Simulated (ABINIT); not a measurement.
**GaAs (F-43m): changed settings of a GW run in ABINIT**

What do changed inputs do to GW on GaAs (F-43m)?

Calculated with ABINIT 10.8.3; PBE and many-body steps on it, plane waves.

## 1. The starting structure

Symmetry: F-43m, No. 216, cubic system. Conventional cell: a = 5.654 Å, b = 5.654 Å, c = 5.654 Å, α = 90.00°, β = 90.00°, γ = 90.00°. Nearest to Ga lie 4 As at 2.45 Å. As has 4 Ga at 2.45 Å nearest. Farther neighbours are not listed.

The cell and positions come from the Crystallography Open Database and are kept as given unless a step says otherwise.

## 2. Screening, 4×4×4 mesh, 82 bands, screening to 136.1 eV

This step: ABINIT 10.8.3; RPA screening on PBE, plane waves, norm-conserving pseudopotentials.

The RPA dielectric matrix is built and inverted for each q.

run.abi reads:

```
acell 3*1.0 Angstrom
rprim 
  0.000000000000 2.826850000000 2.826850000000
  2.826850000000 0.000000000000 2.826850000000
  2.826850000000 2.826850000000 -0.000000000000
ntypat 2
znucl 31 33
natom 2
typat 1 2
xred 
  0.000000000000 0.000000000000 0.000000000000
  0.250000000000 0.250000000000 0.250000000000
pp_dirpath "pseudos"
pseudos "Ga.upf, As.upf"
ecut 45
ngkpt 4 4 4
nshiftk 1
shiftk 0 0 0
kptopt 1
chksymbreak 0
istwfk *1
occopt 1
irdwfk 1
optdriver 3
nband 82
ecuteps 5
inclvkb 2
awtr 1
symchi 1
indata_prefix "in"
outdata_prefix "out"
tmpdata_prefix "tmp"
```

Launch:

```bash
OMP_NUM_THREADS=1 mpirun -n 4 abinit run.abi > log
```

Log:

```text
.Version 10.8.3 of ABINIT. v10.8.2 released Aug 2026.

 Symmetries : space group F-4 3 m (#216); Bravais cF (face-center cubic)
[... echo of the input left out ...]
== DATASET  1 ==================================================================
-   mpi_nproc: 4, omp_nthreads: 1 (-1 if OMP is not activated)

--- !DatasetInfo
iteration_state: {dtset: 1, }
dimensions: {natom: 2, nkpt: 8, mband: 82, nsppol: 1, nspinor: 1, nspden: 1, mpw: 4477, }
cutoff_energies: {ecut:  45.0, pawecutdg:  -1.0, }
electrons: {nelect:   4.40000000E+01, charge:   0.00000000E+00, occopt:   1.00000000E+00, tsmear:   1.00000000E-02, }

 SCREENING: Calculation of the susceptibility and dielectric matrices

 Based on a program developped by R.W. Godby, V. Olevano, G. Onida, and L. Reining.
 Incorporated in ABINIT by V. Olevano, G.-M. Rignanese, and M. Torrent.
.Using double precision arithmetic ; gwpc =  8

[... cell and pseudopotentials left out ...]
--------------------------------------------------------------------------------

 ==== K-mesh for the wavefunctions ====
 Number of points in the irreducible wedge :     8
[... list of points left out ...]
 Together with 24 symmetry operations and time-reversal symmetry
 yields    64 points in the full Brillouin Zone.

 ==== Q-mesh for the screening function ====
 Number of points in the irreducible wedge :     8
[... list of points left out ...]
 Together with 24 symmetry operations and time-reversal symmetry
 yields    64 points in the full Brillouin Zone.

 setmesh: FFT mesh size selected  =    32x   32x   32
          total number of points  =        32768

 vcoul_init : cutoff-mode = AUXILIARY_FUNCTION
 q-points for optical limit:   1
     1)      0.000010    0.000020    0.000030

- screening: taking advantage of time-reversal symmetry
- Maximum band index for partially occupied states nbvw = 22
- Remaining bands to be divided among processors   nbcw = 60
- Number of bands treated by each node ~15

 Number of electrons calculated from density =   44.0000; Expected =   44.0000
 average of density, n =  0.144317
 r_s =    1.1827
 omega_plasma =   36.6450 [eV]

 calculating chi0 at frequencies [eV] :
  1    0.000000E+00    0.000000E+00
  2    0.000000E+00    3.664498E+01

--------------------------------------------------------------------------------
  q-point number  1        q = ( 0.000000, 0.000000, 0.000000) [r.l.u.]
--------------------------------------------------------------------------------
[... chi0 elements left out ...]
 For q-point:  0.000010 0.000020 0.000030
  dielectric constant = 140.2881
  dielectric constant without local fields = 149.5518

  Average fulfillment of the sum rule on Im[epsilon] for q-point    1 :     27.25  [%]
[... wings left out ...]
  q-point number  2        q = ( 0.250000, 0.000000, 0.000000) [r.l.u.]
--------------------------------------------------------------------------------
[... chi0 elements left out ...]
  Average fulfillment of the sum rule on Im[epsilon] for q-point    2 :     32.65  [%]

 [... 6 further q-points ...]
```

It took 47 s on 4 MPI ranks of Intel Xeon 6975P-C (Granite Rapids), shared host; peak memory 1.1 GiB; 3.1 min of CPU time.

This step gave:

```yaml
eps_infinity_with_local_fields_on_this_mesh_along_the_program_s_q_direction: 140.3
the_same_without_local_fields: 149.6
plasma_frequency: 36.65 eV
plane_waves_in_the_screening_matrix: 169
```

Local fields lower ε∞ by 6 %. The value itself is an artefact of the mesh, where one narrow direct gap carries too much weight.

## 3. Base

The self-energy is evaluated for the states that the input lists, and the levels follow from it, in one-shot runs by the linearised quasiparticle equation.

This step: G0W0 on PBE, plane waves, norm-conserving pseudopotentials.

run.abi, as its differences from that of step 2:

```diff
@@ -23,8 +23,15 @@
 irdwfk 1
-optdriver 3
+optdriver 4
 nband 82
+gwcalctyp 0
+ecutsigx 45
+symsigma 1
+nkptgw 1
+kptgw 
+  0.0000000000 0.0000000000 0.0000000000
+bdgw 
+  20 26
 ecuteps 5
-inclvkb 2
-awtr 1
-symchi 1
+irdscr 1
+ppmodel 1
 indata_prefix "in"
```

Log:

```text
.Version 10.8.3 of ABINIT. v10.8.2 released Aug 2026.

 Symmetries : space group F-4 3 m (#216); Bravais cF (face-center cubic)
[... echo of the input left out ...]
== DATASET  1 ==================================================================
-   mpi_nproc: 4, omp_nthreads: 1 (-1 if OMP is not activated)

--- !DatasetInfo
iteration_state: {dtset: 1, }
dimensions: {natom: 2, nkpt: 8, mband: 82, nsppol: 1, nspinor: 1, nspden: 1, mpw: 4477, }
cutoff_energies: {ecut:  45.0, pawecutdg:  -1.0, }
electrons: {nelect:   4.40000000E+01, charge:   0.00000000E+00, occopt:   1.00000000E+00, tsmear:   1.00000000E-02, }

 SIGMA: Calculation of the GW corrections

 Based on a program developped by R.W. Godby, V. Olevano, G. Onida, and L. Reining.
 Incorporated in ABINIT by V. Olevano, G.-M. Rignanese, and M. Torrent.
.Using double precision arithmetic ; gwpc =  8

[... cell and pseudopotentials left out ...]
--------------------------------------------------------------------------------

 ==== K-mesh for the wavefunctions ====
 Number of points in the irreducible wedge :     8
[... list of points left out ...]
 Together with 24 symmetry operations and time-reversal symmetry
 yields    64 points in the full Brillouin Zone.

 ==== Q-mesh for screening function ====
 Number of points in the irreducible wedge :     8
[... list of points left out ...]
 Together with 24 symmetry operations and time-reversal symmetry
 yields    64 points in the full Brillouin Zone.

 vcoul_init : cutoff-mode = AUXILIARY_FUNCTION
 q-points for optical limit:   1
     1)      0.000010    0.000020    0.000030
 setmesh: FFT mesh size selected  =    45x   45x   45
          total number of points  =        91125

 Number of electrons calculated from density =   44.0000; Expected =   44.0000
 average of density, n =  0.144317
 r_s =    1.1827
 omega_plasma =   36.6450 [eV]

 === KS Band Gaps ===
  >>>> For spin  1
   Minimum direct gap =   0.5078 [eV], located at k-point      :   0.0000  0.0000  0.0000
   Fundamental gap    =   0.5078 [eV], Top of valence bands at :   0.0000  0.0000  0.0000
                                       Bottom of conduction at :   0.0000  0.0000  0.0000
 SIGMA fundamental parameters:
 PLASMON POLE MODEL  1
 number of plane-waves for SigmaX                 4477
 number of plane-waves for SigmaC and W            169
 number of plane-waves for wavefunctions          4477
 number of bands                                    82
 number of independent spin polarizations            1
 number of spinorial components                      1
 number of k-points in IBZ                           8
 number of q-points in IBZ                           8
 number of symmetry operations                      24
 number of k-points in BZ                           64
 number of q-points in BZ                           64
 number of frequencies for dSigma/dE                 9
 frequency step for dSigma/dE [eV]                0.25
 number of omega for Sigma on real axis              0
 max omega for Sigma on real axis  [eV]           0.00
 zcut for avoiding poles [eV]                     0.10

 EPSILON^-1 parameters (SCR file):
 dimension of the eps^-1 matrix on file            169
 dimension of the eps^-1 matrix used               169
 number of plane-waves for wavefunctions          4477
 number of bands                                    82
 number of q-points in IBZ                           8
 number of frequencies                               2
 number of real frequencies                          1
 number of imag frequencies                          1

 matrix elements of self-energy operator (all in [eV])

 Perturbative Calculation

--- !SelfEnergy_ee
iteration_state: {dtset: 1, }
kpoint     : [   0.000,    0.000,    0.000, ]
spin       : 1
KS_gap     :    0.508
QP_gap     :    1.160
Delta_QP_KS:    0.653
data: !SigmaeeData |
     Band     E0 <VxcDFT>   SigX SigC(E0)      Z dSigC/dE  Sig(E)    E-E0       E
       20   5.666 -14.357 -16.013   1.364   0.798  -0.254 -14.590  -0.233   5.433
       21   5.666 -14.357 -16.013   1.364   0.798  -0.254 -14.590  -0.233   5.433
       22   5.666 -14.357 -16.013   1.364   0.798  -0.254 -14.590  -0.233   5.433
       23   6.174 -14.700 -10.607  -3.569   0.802  -0.247 -14.280   0.420   6.594
       24   9.403 -11.528  -7.015  -4.168   0.802  -0.247 -11.252   0.276   9.680
       25   9.403 -11.528  -7.015  -4.168   0.802  -0.247 -11.252   0.276   9.680
       26   9.403 -11.528  -7.015  -4.168   0.802  -0.247 -11.252   0.276   9.680

== END DATASET(S) ==============================================================
================================================================================

 -outvars: echo values of variables after computation  --------
           etotal      0.0000000000E+00
            nband          82
             nkpt           8
          spgroup         216
 [... the other variables as echoed above ...]

 Calculation completed.
```

The job ended after 7.1 s (4 MPI ranks; peak memory 0.74 GiB).

Numbers from this step:

```yaml
g0w0_gap_on_the_points_computed: 1.161 eV
starting_gap_on_the_mesh: 0.5078 eV
k_of_the_valence_top: 0, 0, 0
k_of_the_conduction_bottom: 0, 0, 0
z_at_the_valence_top: 0.798
z_at_the_conduction_bottom: 0.802
least_direct_g0w0_gap_on_the_computed_points: 1.161 eV
```

The gap on the mesh goes from 0.51 eV to 1.16 eV, a correction of +0.65 eV.

## 4. Smaller part of the screening matrix

run.abi, as its differences from that of step 3:

```diff
@@ -33,3 +33,3 @@
   20 26
-ecuteps 5
+ecuteps 1.2
 irdscr 1
```

Log:

```text
.Version 10.8.3 of ABINIT. v10.8.2 released Aug 2026.

 Symmetries : space group F-4 3 m (#216); Bravais cF (face-center cubic)
[... echo of the input left out ...]
== DATASET  1 ==================================================================
-   mpi_nproc: 4, omp_nthreads: 1 (-1 if OMP is not activated)

--- !DatasetInfo
iteration_state: {dtset: 1, }
dimensions: {natom: 2, nkpt: 8, mband: 82, nsppol: 1, nspinor: 1, nspden: 1, mpw: 4477, }
cutoff_energies: {ecut:  45.0, pawecutdg:  -1.0, }
electrons: {nelect:   4.40000000E+01, charge:   0.00000000E+00, occopt:   1.00000000E+00, tsmear:   1.00000000E-02, }

 SIGMA: Calculation of the GW corrections

 Based on a program developped by R.W. Godby, V. Olevano, G. Onida, and L. Reining.
 Incorporated in ABINIT by V. Olevano, G.-M. Rignanese, and M. Torrent.
.Using double precision arithmetic ; gwpc =  8

[... cell and pseudopotentials left out ...]
--------------------------------------------------------------------------------

 ==== K-mesh for the wavefunctions ====
 Number of points in the irreducible wedge :     8
[... list of points left out ...]
 Together with 24 symmetry operations and time-reversal symmetry
 yields    64 points in the full Brillouin Zone.

 ==== Q-mesh for screening function ====
 Number of points in the irreducible wedge :     8
[... list of points left out ...]
 Together with 24 symmetry operations and time-reversal symmetry
 yields    64 points in the full Brillouin Zone.

 vcoul_init : cutoff-mode = AUXILIARY_FUNCTION
 q-points for optical limit:   1
     1)      0.000010    0.000020    0.000030
 setmesh: FFT mesh size selected  =    45x   45x   45
          total number of points  =        91125

 Number of electrons calculated from density =   44.0000; Expected =   44.0000
[...]
number of q-points in BZ                           64
 number of frequencies for dSigma/dE                 9
 frequency step for dSigma/dE [eV]                0.25
 number of omega for Sigma on real axis              0
 max omega for Sigma on real axis  [eV]           0.00
 zcut for avoiding poles [eV]                     0.10

 EPSILON^-1 parameters (SCR file):
 dimension of the eps^-1 matrix on file            169
 dimension of the eps^-1 matrix used                15
 number of plane-waves for wavefunctions          4477
 number of bands                                    82
 number of q-points in IBZ                           8
 number of frequencies                               2
 number of real frequencies                          1
 number of imag frequencies                          1

 matrix elements of self-energy operator (all in [eV])

 Perturbative Calculation

--- !SelfEnergy_ee
iteration_state: {dtset: 1, }
kpoint     : [   0.000,    0.000,    0.000, ]
spin       : 1
KS_gap     :    0.508
QP_gap     :    1.014
Delta_QP_KS:    0.506
data: !SigmaeeData |
     Band     E0 <VxcDFT>   SigX SigC(E0)      Z dSigC/dE  Sig(E)    E-E0       E
       20   5.666 -14.357 -16.013   1.843   0.812  -0.231 -14.205   0.152   5.818
       21   5.666 -14.357 -16.013   1.843   0.812  -0.231 -14.205   0.152   5.818
       22   5.666 -14.357 -16.013   1.843   0.812  -0.231 -14.205   0.152   5.818
       23   6.174 -14.700 -10.607  -3.286   0.816  -0.225 -14.041   0.658   6.832
       24   9.403 -11.528  -7.015  -3.855   0.811  -0.233 -10.994   0.533   9.937
       25   9.403 -11.528  -7.015  -3.855   0.811  -0.233 -10.994   0.533   9.937
       26   9.403 -11.528  -7.015  -3.855   0.811  -0.233 -10.994   0.533   9.937

== END DATASET(S) ==============================================================
================================================================================

 -outvars: echo values of variables after computation  --------
           etotal      0.0000000000E+00
            nband          82
             nkpt           8
          spgroup         216
 [... the other variables as echoed above ...]

 Calculation completed.
```

It took 5.1 s on 4 MPI ranks; peak memory 0.25 GiB.

This step gave:

- G0W0 gap on the points computed: 1.014 eV
- starting gap on the mesh: 0.5078 eV
- k of the valence top: 0, 0, 0
- k of the conduction bottom: 0, 0, 0
- Z at the valence top: 0.812
- Z at the conduction bottom: 0.816
- least direct G0W0 gap on the computed points: 1.014 eV

## 5. Fewer bands in the self-energy

run.abi, as its differences from that of step 4:

```diff
@@ -24,3 +24,3 @@
 optdriver 4
-nband 82
+nband 28
 gwcalctyp 0
@@ -33,3 +33,3 @@
   20 26
-ecuteps 1.2
+ecuteps 5
 irdscr 1
```

Log:

```text
.Version 10.8.3 of ABINIT. v10.8.2 released Aug 2026.

 Symmetries : space group F-4 3 m (#216); Bravais cF (face-center cubic)
[... echo of the input left out ...]
== DATASET  1 ==================================================================
-   mpi_nproc: 4, omp_nthreads: 1 (-1 if OMP is not activated)

--- !DatasetInfo
iteration_state: {dtset: 1, }
dimensions: {natom: 2, nkpt: 8, mband: 28, nsppol: 1, nspinor: 1, nspden: 1, mpw: 4477, }
cutoff_energies: {ecut:  45.0, pawecutdg:  -1.0, }
electrons: {nelect:   4.40000000E+01, charge:   0.00000000E+00, occopt:   1.00000000E+00, tsmear:   1.00000000E-02, }

 SIGMA: Calculation of the GW corrections

 Based on a program developped by R.W. Godby, V. Olevano, G. Onida, and L. Reining.
 Incorporated in ABINIT by V. Olevano, G.-M. Rignanese, and M. Torrent.
.Using double precision arithmetic ; gwpc =  8

[... cell and pseudopotentials left out ...]
--------------------------------------------------------------------------------

 ==== K-mesh for the wavefunctions ====
 Number of points in the irreducible wedge :     8
[... list of points left out ...]
 Together with 24 symmetry operations and time-reversal symmetry
 yields    64 points in the full Brillouin Zone.

 ==== Q-mesh for screening function ====
 Number of points in the irreducible wedge :     8
[... list of points left out ...]
 Together with 24 symmetry operations and time-reversal symmetry
 yields    64 points in the full Brillouin Zone.

 vcoul_init : cutoff-mode = AUXILIARY_FUNCTION
 q-points for optical limit:   1
     1)      0.000010    0.000020    0.000030
 setmesh: FFT mesh size selected  =    45x   45x   45
          total number of points  =        91125

 Number of electrons calculated from density =   44.0000; Expected =   44.0000
[...]
number of q-points in BZ                           64
 number of frequencies for dSigma/dE                 9
 frequency step for dSigma/dE [eV]                0.25
 number of omega for Sigma on real axis              0
 max omega for Sigma on real axis  [eV]           0.00
 zcut for avoiding poles [eV]                     0.10

 EPSILON^-1 parameters (SCR file):
 dimension of the eps^-1 matrix on file            169
 dimension of the eps^-1 matrix used               169
 number of plane-waves for wavefunctions          4477
 number of bands                                    82
 number of q-points in IBZ                           8
 number of frequencies                               2
 number of real frequencies                          1
 number of imag frequencies                          1

 matrix elements of self-energy operator (all in [eV])

 Perturbative Calculation

--- !SelfEnergy_ee
iteration_state: {dtset: 1, }
kpoint     : [   0.000,    0.000,    0.000, ]
spin       : 1
KS_gap     :    0.508
QP_gap     :    1.030
Delta_QP_KS:    0.523
data: !SigmaeeData |
     Band     E0 <VxcDFT>   SigX SigC(E0)      Z dSigC/dE  Sig(E)    E-E0       E
       20   5.666 -14.357 -16.013   2.906   0.818  -0.223 -13.335   1.022   6.689
       21   5.666 -14.357 -16.013   2.906   0.818  -0.223 -13.335   1.022   6.689
       22   5.666 -14.357 -16.013   2.906   0.818  -0.223 -13.335   1.022   6.689
       23   6.174 -14.700 -10.607  -2.207   0.819  -0.220 -13.155   1.545   7.719
       24   9.403 -11.528  -7.015  -2.472   0.828  -0.207  -9.837   1.691  11.094
       25   9.403 -11.528  -7.015  -2.472   0.828  -0.207  -9.837   1.691  11.094
       26   9.403 -11.528  -7.015  -2.472   0.828  -0.207  -9.837   1.691  11.094

== END DATASET(S) ==============================================================
================================================================================

 -outvars: echo values of variables after computation  --------
           etotal      0.0000000000E+00
            nband          28
             nkpt           8
          spgroup         216
 [... the other variables as echoed above ...]

 Calculation completed.
```

Run time: 5.6 s. Hardware: 4 MPI ranks; peak memory 0.25 GiB.

This step gave:

```
G0W0 gap on the points computed              : 1.030 eV
starting gap on the mesh                     : 0.5078 eV
k of the valence top                         : 0, 0, 0
k of the conduction bottom                   : 0, 0, 0
Z at the valence top                         : 0.818
Z at the conduction bottom                   : 0.819
least direct G0W0 gap on the computed points : 1.030 eV
```

## 6. Broadening of the poles

run.abi, as its differences from that of step 5:

```diff
@@ -24,3 +24,3 @@
 optdriver 4
-nband 28
+nband 82
 gwcalctyp 0
@@ -36,2 +36,3 @@
 ppmodel 1
+zcut 0.01 eV
 indata_prefix "in"
```

Log:

```text
.Version 10.8.3 of ABINIT. v10.8.2 released Aug 2026.

 Symmetries : space group F-4 3 m (#216); Bravais cF (face-center cubic)
[... echo of the input left out ...]
== DATASET  1 ==================================================================
-   mpi_nproc: 4, omp_nthreads: 1 (-1 if OMP is not activated)

--- !DatasetInfo
iteration_state: {dtset: 1, }
dimensions: {natom: 2, nkpt: 8, mband: 82, nsppol: 1, nspinor: 1, nspden: 1, mpw: 4477, }
cutoff_energies: {ecut:  45.0, pawecutdg:  -1.0, }
[...]
24   9.403 -11.528  -7.015  -4.168   0.801  -0.248 -11.252   0.276   9.680
       25   9.403 -11.528  -7.015  -4.168   0.801  -0.248 -11.252   0.276   9.680
       26   9.403 -11.528  -7.015  -4.168   0.801  -0.248 -11.252   0.276   9.680

== END DATASET(S) ==============================================================
================================================================================

 -outvars: echo values of variables after computation  --------
           etotal      0.0000000000E+00
            nband          82
             nkpt           8
          spgroup         216
 [... the other variables as echoed above ...]

 Calculation completed.
```

Run time: 6.6 s. Hardware: 4 MPI ranks; peak memory 0.78 GiB.

Numbers from this step:

```yaml
g0w0_gap_on_the_points_computed: 1.161 eV
starting_gap_on_the_mesh: 0.5078 eV
k_of_the_valence_top: 0, 0, 0
k_of_the_conduction_bottom: 0, 0, 0
least_direct_g0w0_gap_on_the_computed_points: 1.161 eV
```

Against G0W0 in ABINIT (4×4×4 mesh, 82 bands, screening to 136.1 eV, Godby-Needs plasmon pole), the gap moves by +0.000 eV.

(Part 1 of 2 ends here.)

[Paths, hosts, dates, memory and timing lines, banners, echoed tables and standing remarks are left out of the program output.]

[Logs are printed without paths, hosts, clocks, repeated set-up lines and the standing remarks that a program may print on its own settings, such as how far it seeks lower states.]

[Runs of the session that timed out or met a known fault of the program may be left out.]

[Hosts, paths, dates, database ids (printed as entryN), source tags and the programs' standing remarks are cut or masked in the printed files.]

[G0W0 gaps are taken among the corrected bands and points alone; a level outside them can change the order at an edge.]

[Where the unnamed code stands beside ABINIT at settings called matched, ABINIT's density can come from a denser mesh and the files from another edition; pairs whose starting gaps differed by over 0.03 eV were left out, so agreement reads better than it is.]
